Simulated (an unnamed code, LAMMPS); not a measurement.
## Relaxing glassy 72SiO2-20Al2O3-4ZnO-4BaO (mol %) (83 atoms)

How does glassy 72SiO2-20Al2O3-4ZnO-4BaO (mol %) (83 atoms) relax, and what do bonds, charges and levels look like afterwards?

Main program and level: unnamed code; Kohn-Sham DFT, PBE, PAW (set soft_2), plane waves.

**1. Set-up**

The cell holds 83 atoms: 18 Si, 10 Al, 1 Zn, 1 Ba and 53 O. Its edges and angles: a = 10.152 Å, b = 10.152 Å, c = 10.152 Å, α = 90.0°, β = 90.0°, γ = 90.0°. 83 atoms (18 Si, 10 Al, 1 Zn, 1 Ba, 53 O) placed at random at 2.62 g/cm³, melted at 4000 K for 10 ps at fixed volume with the Morse and Coulomb pair potential with partial charges (Pedone, Malavasi, Menziani, Cormack and Segre, J. Phys. Chem. B 110, 11780 (2006)). Quenched from 4000 K to 300 K at 20 K/ps and fixed volume, held 10 ps at zero pressure, then minimised at fixed cell.

What the set-up can't give: The quench rate of 20 K/ps is many orders above laboratory rates, so the cell is likely richer in defects and strain than a real sample. The network of bonds at the start is that of the classical potential that made the cell. The Brillouin zone is sampled at Γ only, in a cell whose shortest periodic width is 10 Å. No spin–orbit coupling is included, so levels derived from the heavy atoms are approximate.

**2. How the cell was made**

A classical potential supplies the starting structure, since it reaches far longer times than DFT.

This step: classical MD, Morse and Coulomb pair potential with partial charges (Pedone, Malavasi, Menziani, Cormack and Segre, J. Phys. Chem. B 110, 11780 (2006)) (LAMMPS 22 Jul 2025 - Update 4).

in.lmp

```
# melt-quench of Si18Al10Zn1Ba1O53
units metal
atom_style charge
boundary p p p
region box block 0 10.4924 0 10.4924 0 10.4924
create_box 5 box
mass 1 28.0850   # Si
mass 2 26.9815   # Al
mass 3 65.3800   # Zn
mass 4 137.3270   # Ba
mass 5 15.9990   # O
create_atoms 1 random 18 883359 NULL overlap 1.5 maxtry 2000
create_atoms 2 random 10 883366 NULL overlap 1.5 maxtry 2000
create_atoms 3 random 1 883373 NULL overlap 1.5 maxtry 2000
create_atoms 4 random 1 883380 NULL overlap 1.5 maxtry 2000
create_atoms 5 random 53 883387 NULL overlap 1.5 maxtry 2000
pair_style hybrid/overlay pedone 5.5 coul/long 8.0
pair_coeff * * coul/long
pair_coeff 1 5 pedone 0.340554 2.006700 2.100000 1   # Si-O
pair_coeff 2 5 pedone 0.361581 1.900442 2.164818 0.9   # Al-O
pair_coeff 3 5 pedone 0.001221 3.150679 2.851850 1   # Zn-O
pair_coeff 4 5 pedone 0.065011 1.547596 3.393410 5   # Ba-O
pair_coeff 5 5 pedone 0.042395 1.379316 3.618701 22   # O-O
set type 1 charge 2.4
set type 2 charge 1.8
set type 3 charge 1.2
set type 4 charge 1.2
set type 5 charge -1.2
kspace_style pppm 1.0e-4
neigh_modify delay 0 every 1 check yes
thermo_style custom step time temp pe press density
thermo_modify norm yes
timestep 0.002
thermo 100
# [... 18 lines left out ...]
thermo 1666
fix md all npt temp 300 300 0.2 iso 0 0 2
run 5000 post no
unfix md
thermo 100
min_style cg
minimize 0 1e-3 2000 20000
write_dump all custom glass.dump id type xs ys zs modify sort id
```

The run is started by

```sh
> lmp -in in.lmp -log none -nocite
```

Numbers of over 12 decimals in the logs are rounded to 6 here.

The log of the run:

```text
LAMMPS (22 Jul 2025 - Update 4)
Created orthogonal box = (0 0 0) to (10.4924 10.4924 10.4924)
Created 18 atoms
Created 10 atoms
Created 1 atoms
Created 1 atoms
Created 53 atoms
PPPM initialization ...
  G vector (1/distance) = 0.3859085
  grid = 12 12 12
  estimated relative force accuracy = 5.0431472e-05
   Step          Time           Temp          PotEng         Press         Density
         0   0              0             -5.5320069      327083.78      2.6249744
        86   0.172          0             -15.790902     -36850.466      2.6249744
86 steps with 83 atoms
Minimization stats:
  Stopping criterion = energy tolerance
  Energy initial, next-to-last, final =
     -5.53200686093418  -15.7895093905935  -15.7909018196105
  Force two-norm initial, final = 233.07802 2.3668543
  Iterations, force evaluations = 86 114
   Step          Time           Temp          PotEng         Press         Density
[... 12 lines left out ...]
[... 1 line left out ...]
5000 steps with 83 atoms
   Step          Time           Temp          PotEng         Press         Density
[... 12 lines left out ...]
92500 steps with 83 atoms
   Step          Time           Temp          PotEng         Press         Density
[... 3 lines left out ...]
    103292   206.584        265.90977     -15.967218      826.82712      2.8385142
    103500   207            279.1425      -15.959716      11450.359      2.898018
5000 steps with 83 atoms
   Step          Time           Temp          PotEng         Press         Density
    103500   207            279.1425      -15.959721      11445.5        2.898018
    103518   207.036        279.1425      -16.006375      8000.5708      2.898018
18 steps with 83 atoms
Minimization stats:
  Stopping criterion = linesearch alpha is zero
  Energy initial, next-to-last, final =
     -15.9597205304342  -16.0063752252061  -16.0063752252061
  Force two-norm initial, final = 13.130345 0.46746524
  Iterations, force evaluations = 18 69
```

**3. Single point at the start**

A single point comes first, to see the forces before anything moves.

input.yaml

```yaml
crystal:
  lattice:
    - [10.15195, 0.0, 0.0]
    - [0.0, 10.15195, 0.0]
    - [0.0, 0.0, 10.15195]
  atoms:
    - { symbol: Si, position: [0.68409, 0.46466, 0.41576] }
    - { symbol: Si, position: [0.12545, 0.24861, 0.51978] }
    - { symbol: Si, position: [0.61969, 0.74834, 0.30563] }
    - { symbol: Si, position: [0.79453, 0.99561, 0.40516] }
    - { symbol: Si, position: [0.32702, 0.11616, 0.20975] }
    - { symbol: Si, position: [0.29867, 0.34524, 0.89161] }
    - { symbol: Si, position: [0.57031, 0.33381, 0.76888] }
    - { symbol: Si, position: [0.58814, 0.10148, 0.57197] }
    - { symbol: Si, position: [0.30966, 0.00794, 0.4747] }
    - { symbol: Si, position: [0.96144, 0.95746, 0.90969] }
    - { symbol: Si, position: [0.24312, 0.50192, 0.15034] }
    - { symbol: Si, position: [0.05621, 0.28572, 0.22815] }
    - { symbol: Si, position: [0.40326, 0.97786, 0.93581] }
    - { symbol: Si, position: [0.0331, 0.2453, 0.81496] }
    - { symbol: Si, position: [0.92025, 0.88011, 0.64061] }
    - { symbol: Si, position: [0.6527, 0.44449, 0.02776] }
    - { symbol: Si, position: [0.90235, 0.51726, 0.90416] }
    - { symbol: Si, position: [0.42052, 0.73074, 0.53336] }
    - { symbol: Al, position: [0.22852, 0.87532, 0.718] }
    - { symbol: Al, position: [0.2143, 0.56724, 0.6774] }
    - { symbol: Al, position: [0.85139, 0.0859, 0.14632] }
    - { symbol: Al, position: [0.53474, 0.72598, 0.00586] }
    - { symbol: Al, position: [0.61468, 0.23411, 0.26676] }
    - { symbol: Al, position: [0.167, 0.71584, 0.94068] }
    - { symbol: Al, position: [0.36278, 0.4537, 0.44149] }
    - { symbol: Al, position: [0.89292, 0.57658, 0.6213] }
    - { symbol: Al, position: [0.63535, 0.6324, 0.74579] }
    - { symbol: Al, position: [0.67223, 0.91638, 0.81149] }
    - { symbol: Zn, position: [0.58366, 0.17846, 0.0106] }
    - { symbol: Ba, position: [0.93818, 0.70822, 0.19921] }
    - { symbol: O, position: [0.60015, 0.76931, 0.15442] }
    - { symbol: O, position: [0.01415, 0.62162, 0.92862] }
    - { symbol: O, position: [0.44687, 0.19433, 0.27365] }
    - { symbol: O, position: [0.53529, 0.72049, 0.63558] }
    - { symbol: O, position: [0.56252, 0.01362, 0.90906] }
    - { symbol: O, position: [0.60392, 0.23269, 0.65694] }
    - { symbol: O, position: [0.97334, 0.10624, 0.85916] }
    - { symbol: O, position: [0.07052, 0.89061, 0.67069] }
    - { symbol: O, position: [0.59357, 0.34735, 0.12678] }
    - { symbol: O, position: [0.63747, 0.9826, 0.6617] }
    - { symbol: O, position: [0.36912, 0.07005, 0.06159] }
    - { symbol: O, position: [0.18978, 0.09959, 0.51174] }
    - { symbol: O, position: [0.25326, 0.34444, 0.51155] }
    - { symbol: O, position: [0.05596, 0.5534, 0.62853] }
    - { symbol: O, position: [0.68712, 0.11575, 0.16009] }
    - { symbol: O, position: [0.72797, 0.3393, 0.33836] }
    - { symbol: O, position: [0.21779, 0.64347, 0.08685] }
    - { symbol: O, position: [0.09161, 0.87606, 0.9372] }
    - { symbol: O, position: [0.44122, 0.07314, 0.52888] }
    - { symbol: O, position: [0.85572, 0.90052, 0.79304] }
    - { symbol: O, position: [0.40219, 0.82592, 0.97441] }
    - { symbol: O, position: [0.77898, 0.49503, 0.53365] }
    - { symbol: O, position: [0.56304, 0.48137, 0.73464] }
    - { symbol: O, position: [0.234, 0.71466, 0.77809] }
    - { symbol: O, position: [0.7205, 0.85833, 0.36275] }
    - { symbol: O, position: [0.04891, 0.25341, 0.65702] }
    - { symbol: O, position: [0.31832, 0.49908, 0.28413] }
    - { symbol: O, position: [0.3076, 0.9956, 0.31704] }
    - { symbol: O, position: [0.94614, 0.22533, 0.13823] }
    - { symbol: O, position: [0.26546, 0.45664, 0.7886] }
    - { symbol: O, position: [0.32683, 0.60362, 0.54426] }
    - { symbol: O, position: [0.89735, 0.01965, 0.29472] }
    - { symbol: O, position: [0.48876, 0.75076, 0.39378] }
    - { symbol: O, position: [0.87432, 0.98614, 0.53944] }
    - { symbol: O, position: [0.87293, 0.74295, 0.59043] }
    - { symbol: O, position: [0.19324, 0.19865, 0.20742] }
    - { symbol: O, position: [0.67413, 0.09743, 0.43578] }
    - { symbol: O, position: [0.29967, 0.40808, 0.03585] }
    - { symbol: O, position: [0.09444, 0.43637, 0.18482] }
    - { symbol: O, position: [0.68746, 0.60287, 0.32534] }
    - { symbol: O, position: [0.95906, 0.37698, 0.864] }
    - { symbol: O, position: [0.66876, 0.33108, 0.89936] }
    - { symbol: O, position: [0.87598, 0.95743, 0.03772] }
    - { symbol: O, position: [0.55257, 0.55778, 0.99568] }
    - { symbol: O, position: [0.43863, 0.28213, 0.85014] }
    - { symbol: O, position: [0.79862, 0.50852, 0.02822] }
    - { symbol: O, position: [0.1782, 0.24649, 0.87949] }
    - { symbol: O, position: [0.32208, 0.98431, 0.80356] }
    - { symbol: O, position: [0.04205, 0.27982, 0.38753] }
    - { symbol: O, position: [0.53072, 0.44129, 0.44776] }
    - { symbol: O, position: [0.81076, 0.57234, 0.78217] }
    - { symbol: O, position: [0.63843, 0.76052, 0.86583] }
    - { symbol: O, position: [0.31737, 0.86082, 0.55427] }
kpoints:
  mp_grid: { grid: [1, 1, 1] }
hamiltonian:
  xc: pbe
scf:
  occupations: { method: fixed }
output:
  forces: true
  stress: true
  populations: true
  dos:
    method: { smearing: { sigma: 0.1 } }
    de: 0.1
    projected: { site_lists: { Al: [Al], Ba: [Ba], O: [O], Si: [Si], Zn: [Zn] } }
  eigenvalues: true
```

The run is started by

```sh
> dft run input.yaml --threads 4 --pin off --max-ram 8192MiB --backend cpu --events-out ev --progress --plain --runs-dir out
```

The log of the run:

```text
Engine: dft, aarch64-unknown-linux-gnu
Pseudopotentials: kind: paw
Pseudopotential: Si, paw, valence charge 4, recommended cutoff 420 eV (normal), Si.paw
Pseudopotential: Al, paw, valence charge 3, recommended cutoff 420 eV (normal), Al.paw
Pseudopotential: Zn, paw, valence charge 12, recommended cutoff 420 eV (normal), Zn.paw
Pseudopotential: Ba, paw, valence charge 10, recommended cutoff 420 eV (normal), Ba.paw
Pseudopotential: O, paw, valence charge 6, recommended cutoff 420 eV (normal), O.paw
[... 5 lines on functional and potentials left out ...]
Crystal: 83 atoms, lattice volume = 1046.281 Å³
Basis set: ecut = 420 eV, 20341 PW (Γ), exchange–correlation on 144×144×144 points (8 copies of the dense FFT grid, shifted against one another)
Bands: 304, of which v1, the nominal top of the filled ones, is band 221 counted from 1 (220 counted from 0)
Symmetry: 1 space group operations
Space group: P1 (ITA 1), of the structure as read, at distance tolerance 1.0e-4 Å
k-points: 1
[... 11 lines on functional and potentials left out ...]
Initial density: superposition of atomic densities (neutral atoms: chi_scale 0, normalization atom), corrected by the library's trained network
Initial wavefunctions: pseudopotential atomic-orbital guess
Functional: x = pbe(κ = 0.804, μ = 0.219515), c = pbe(β = 0.066725)
SCF iter   1: F=—  HF=-56252.545057 eV  |F-HF|=—  |Δ(HF+E_count)|=         —  Δρ=2.06e-3  dr2=5.38e-2  ethr=1.77e-3  ⟨swp⟩=5.0  Hψ=1190  notcnv=0  defer=81
preconditioner: auto → Resta (q_TF=auto, 2.363 Å⁻¹)  ε∞=3.3  [insulator: Δε(μ)=4.004 eV  Ē_g=16.005 eV  n_scr=250 (ndim 8)  ℏωp=24.1 eV  f_vac=0.113  ε∞_Penn≈3.3]
SCF iter   2: F=—  HF=-56252.552178 eV  |F-HF|=—  |Δ(HF+E_count)|=   7.12e-3  Δρ=1.09e-3  dr2=1.39e-2  ethr=1.22e-5  ⟨swp⟩=3.0  Hψ=575  notcnv=0  defer=81
SCF iter   3: F=—  HF=-56252.554784 eV  |F-HF|=—  |Δ(HF+E_count)|=   2.61e-3  Δρ=5.00e-4  dr2=3.33e-3  ethr=3.14e-6  ⟨swp⟩=3.0  Hψ=395  notcnv=0  defer=81
SCF iter   4: F=—  HF=-56252.554607 eV  |F-HF|=—  |Δ(HF+E_count)|=   1.77e-4  Δρ=1.44e-4  dr2=2.49e-4  ethr=7.54e-7  ⟨swp⟩=2.0  Hψ=392  notcnv=0  defer=81
SCF iter   5: F=—  HF=-56252.554664 eV  |F-HF|=—  |Δ(HF+E_count)|=   5.71e-5  Δρ=8.82e-5  dr2=6.44e-5  ethr=5.63e-8  ⟨swp⟩=2.0  Hψ=404  notcnv=0  defer=81
SCF iter   6: F=—  HF=-56252.556053 eV  |F-HF|=—  |Δ(HF+E_count)|=   1.39e-3  Δρ=3.25e-5  dr2=9.38e-6  ethr=1.46e-8  ⟨swp⟩=2.0  Hψ=478  notcnv=0  defer=76
SCF iter   7: F=—  HF=-56252.556054 eV  |F-HF|=—  |Δ(HF+E_count)|=   1.04e-6  Δρ=1.16e-5  dr2=1.53e-6  ethr=2.12e-9  ⟨swp⟩=2.0  Hψ=371  notcnv=0  defer=76
SCF iter   8: F=—  HF=-56252.556055 eV  |F-HF|=—  |Δ(HF+E_count)|=   8.52e-7  Δρ=6.42e-6  dr2=4.05e-7  ethr=3.45e-10  ⟨swp⟩=2.0  Hψ=419  notcnv=0  defer=76
SCF iter   9: F=-56252.556055 eV  HF=-56252.556055 eV  |F-HF|=1.54e-8  |Δ(HF+E_count)|=   1.12e-7  Δρ=1.52e-6  dr2=3.00e-8  ethr=2.26e-11  ⟨swp⟩=18.0  Hψ=2420  notcnv=0
SCF 1 converged in 9 iterations: F = -56252.556055 eV  dr2 = 3.00e-8
  greatest PAW one-centre occupation: 0.993 electrons in one spin orbital (limit 2), on the Zn atom at site 28 (counted from 0), in its partial waves of l = 2
SCF converged after 9 iterations
Free energy (F): -56252.556055 eV
Harris-Foulkes:  -56252.556055 eV  (|F-HF|=1.54e-8)
Internal energy: -56252.556055 eV  (E = F + TS)
E sigma→0 (E₀):  -56252.556055 eV
Fermi energy:    4.017725 eV
--- Per-component energies (eV) ---
  E_band       = -1513.353042
  E_kinetic    = 10877.293645
  E_local      = -30352.570680  (includes V_loc(G=0)·N_el)
  E_nonlocal   = 3771.941165
  E_hartree    = 11532.142252
  E_xc         = -5664.607079
  E_vxc        = -6385.337409  (∫ρ·V_xc dr)
  E_paw        = -29404.902609  (= ΣΔE_a)
  E_vpaw       = -2489.100896  (= ΣTr[D̂ρ^β])
  E_aug_tail   = 0.136154  (compensation charges beyond the density's cutoff)
  E_ewald      = -17011.988904
  E_smearing   = -0.000000  (= −TS)
  E_closure    = -0.000000  (closes the sum)
  Σ components = -56252.556055   (vs F -56252.556055, Δ=0.00e0)
--- Forces (eV/Å), atoms counted from 1 ---
  atom   1  Si    -1.48610032     0.94175316    -0.26761575
  atom   2  Si     1.82146292     0.48242926    -0.90573458
  atom   3  Si     0.30572731    -0.72427905     1.16647220
  atom   4  Si    -1.20597004    -1.34928719     0.46436091
  atom   5  Si     0.04043513     0.61072599     1.12382152
  atom   6  Si    -0.64655903     1.57003835    -0.56732170
  atom   7  Si    -0.55103921     0.28040889     1.89647952
  atom   8  Si     0.21320138    -1.43565503     0.81025389
  atom   9  Si     0.79154746     0.94563945    -1.03274194
  atom  10  Si     0.65495223     0.20707827    -1.07073444
  atom  11  Si    -1.03756053    -1.55008541    -0.28213023
  atom  12  Si     2.22654932    -0.35008746     0.49546565
  atom  13  Si     0.89198096    -0.56169554    -0.04530761
  atom  14  Si     1.41606480     0.80093750    -0.03562833
[...]
atom  82  O      0.15258800    -0.44022197     0.32351415
  atom  83  O     -0.84398193     0.07627371     0.04595499
  max |Σ_I F_I| component: 1.05e-4 eV/Å
--- Stress (GPa, compression-positive) ---
        8.082964       0.899831       0.176455
        0.899831       9.370912      -0.900488
        0.176451      -0.900491      10.432346
  P = ⅓ Tr σ = 9.2954 GPa (92.954 kbar)
--- Band table (eV) ---
  k-point 0: bands = ["-23.2312", "-16.8595", "-16.6504", "-16.2288", [... 288 levels ...], "14.1536", "14.1805", "14.3074", "14.3816", "14.4052", "14.4170", "14.4849", "14.5217", "14.5628", "14.6575", "14.7033", "14.7395"]
--- Löwdin populations: 83 sites ---
  site symbol       q [e]
     0     Si      2.2604
     1     Si      2.2027
     2     Si      2.2547
[...]
82      O      6.7497
  spilling = 0.011796 (of n_electrons = 442.000000)
```

Run time: 28 s. Hardware: 4 threads of Arm Neoverse N1, shared host; peak memory 1.3 GiB.

The run gave:

| Quantity | Value |
| --- | --- |
| free energy | -56252.5561 eV |
| free energy per atom | -677.7416 eV/atom |
| SCF cycles | 9 |
| pressure | 9.295 GPa |
| r.m.s. force component | 0.7663 eV/Å |
| longest force | 2.731 eV/Å |
| Fermi energy | 4.018 eV |
| gap (highest filled to lowest empty level) | 3.978 eV |
| spilling of the projection | 0.0118 |

The r.m.s. force component of 0.77 eV/Å and the pressure of 9.3 GPa set the starting point.

Neighbours are counted within 2.08 Å (O-Si), 2.19 Å (O-Al), 3.38 Å (O-Ba), 2.27 Å (O-Zn).

Length of the force by element and coordination:

| element | coordination | atoms | mean length of the force (eV/Å) | spread | least | most |
| --- | --- | --- | --- | --- | --- | --- |
| Al | all | 10 | 0.672 | 0.268 | 0.318 | 1.14 |
| Ba | all | 1 | 0.416 | 0 | 0.416 | 0.416 |
| O | all | 53 | 1.22 | 0.468 | 0.475 | 2.73 |
| O | 2 | 35 | 1.20 | 0.408 | 0.475 | 1.87 |
| O | 3 | 18 | 1.24 | 0.566 | 0.567 | 2.73 |
| Si | all | 18 | 1.63 | 0.414 | 0.812 | 2.35 |
| Zn | all | 1 | 0.253 | 0 | 0.253 | 0.253 |

[end of part 1 of 3]

[Logs are printed without paths, hosts, clocks, repeated set-up lines and the standing remarks that a program may print on its own settings, such as how far it seeks lower states.]

[Hosts, paths, dates, database ids (printed as entryN), source tags and the programs' standing remarks are cut or masked in the printed files.]
